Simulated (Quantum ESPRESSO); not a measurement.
Records of electronic-structure calculations.

```
! title: CdS (Hawleyite): interpolated phonons against the q mesh
! method: DFT LDA, scalar-relativistic, plane waves, GBRV ultrasoft pseudopotentials
! program: Quantum ESPRESSO 7.5
! settings of one run: cutoff 40 Ry, 8×8×8 k-mesh, fixed occupations, response threshold 1.00e-18, field response on, 4×4×4 q-mesh
! notes: The field response is not converged in its k mesh. ε∞, the Born charges and what follows from them are probably not converged in the k mesh. These are harmonic frequencies at zero temperature: anharmonic shifts and linewidths and thermal expansion are left out.
! space group after relaxation: F-43m
! volume per atom: 23.9 Å³
! gap on the k-mesh: 0.905 eV
! highest optical zone-centre mode (no LO-TO term): 245.3 cm⁻¹
! highest mode moved by the LO-TO term (probably not converged in the k mesh): 293.2 cm⁻¹
! mean high-frequency dielectric constant (probably not converged in the k mesh): 7.68
! largest Born charge in size (third of the trace) (probably not converged in the k mesh): 2.20 e
! mean static dielectric constant (probably not converged in the k mesh): 11.0
! q mesh: 4×4×4
! lowest mode on the q mesh (acoustic ones at the zone centre apart): 32.5 cm⁻¹
! zero-point energy per atom: 33.7 meV
! heat capacity at 300 K: 23.0 J/(mol atoms K)
! vibrational entropy at 300 K: 35.8 J/(mol atoms K)
! imaginary modes on the q mesh: none
CELL_PARAMETERS angstrom
-2.88099 0.00000 2.88099
0.00000 2.88099 2.88099
-2.88099 2.88099 0.00000
ATOMIC_POSITIONS crystal
Cd 0.00000 0.00000 0.00000
S 0.25000 0.25000 0.25000
```

Wall times in the study that this comes from, which may hold more runs than are used here (LDA, CdS, 2 atoms), on shared hosts:

| program | run | k-mesh | cutoff | q-mesh | hardware | runs | wall time |
| --- | --- | --- | --- | --- | --- | --- | --- |
| Quantum ESPRESSO's pw.x | SCF | 6×6×6 to 8×8×8 | 40 Ry | – | 4 MPI ranks of Intel Xeon Platinum 8581C at 2.10GHz (Emerald Rapids) | 2 | 2.9 to 4.3 s each |
| Quantum ESPRESSO's pw.x | cell relaxation | 8×8×8 | 48 Ry | – | 4 MPI ranks of Intel Xeon Platinum 8581C at 2.10GHz (Emerald Rapids) | 2 | 17 to 22 s each |
| Quantum ESPRESSO's ph.x | phonons by linear response | 8×8×8 | 40 Ry | 1×1×1 to 4×4×4 | 4 MPI ranks of Intel Xeon Platinum 8581C at 2.10GHz (Emerald Rapids) | 4 | 48 s to 20 min each |
| Quantum ESPRESSO's q2r.x | real-space force constants | 8×8×8 | 40 Ry | 1×1×1 to 4×4×4 | 1 thread of Intel Xeon Platinum 8581C at 2.10GHz (Emerald Rapids) | 4 | 0.57 to 0.62 s each |
| Quantum ESPRESSO's matdyn.x | phonon dispersion | 8×8×8 | 40 Ry | 1×1×1 to 4×4×4 | 1 thread of Intel Xeon Platinum 8581C at 2.10GHz (Emerald Rapids) | 2 | 0.58 to 0.6 s each |
| Quantum ESPRESSO's matdyn.x | phonon density of states | 8×8×8 | 40 Ry | 1×1×1 to 4×4×4 | 1 thread of Intel Xeon Platinum 8581C at 2.10GHz (Emerald Rapids) | 4 | 2 to 5.3 s each |
| Quantum ESPRESSO's dynmat.x | zone-centre modes, IR and Raman | 8×8×8 | 40 Ry | – | 1 thread of Intel Xeon Platinum 8581C at 2.10GHz (Emerald Rapids) | 2 | 0.58 s each |

Each time is that of one step. Some steps read the files of earlier runs, which need not all be listed here.

[Host names and launcher messages were left out of these logs when they were recorded.]

[Logs are printed without paths, hosts, clocks, repeated set-up lines and the standing remarks that a program may print on its own settings, such as how far it seeks lower states.]

[Hosts, paths, dates, database ids (printed as entryN), source tags and the programs' standing remarks are cut or masked in the printed files.]
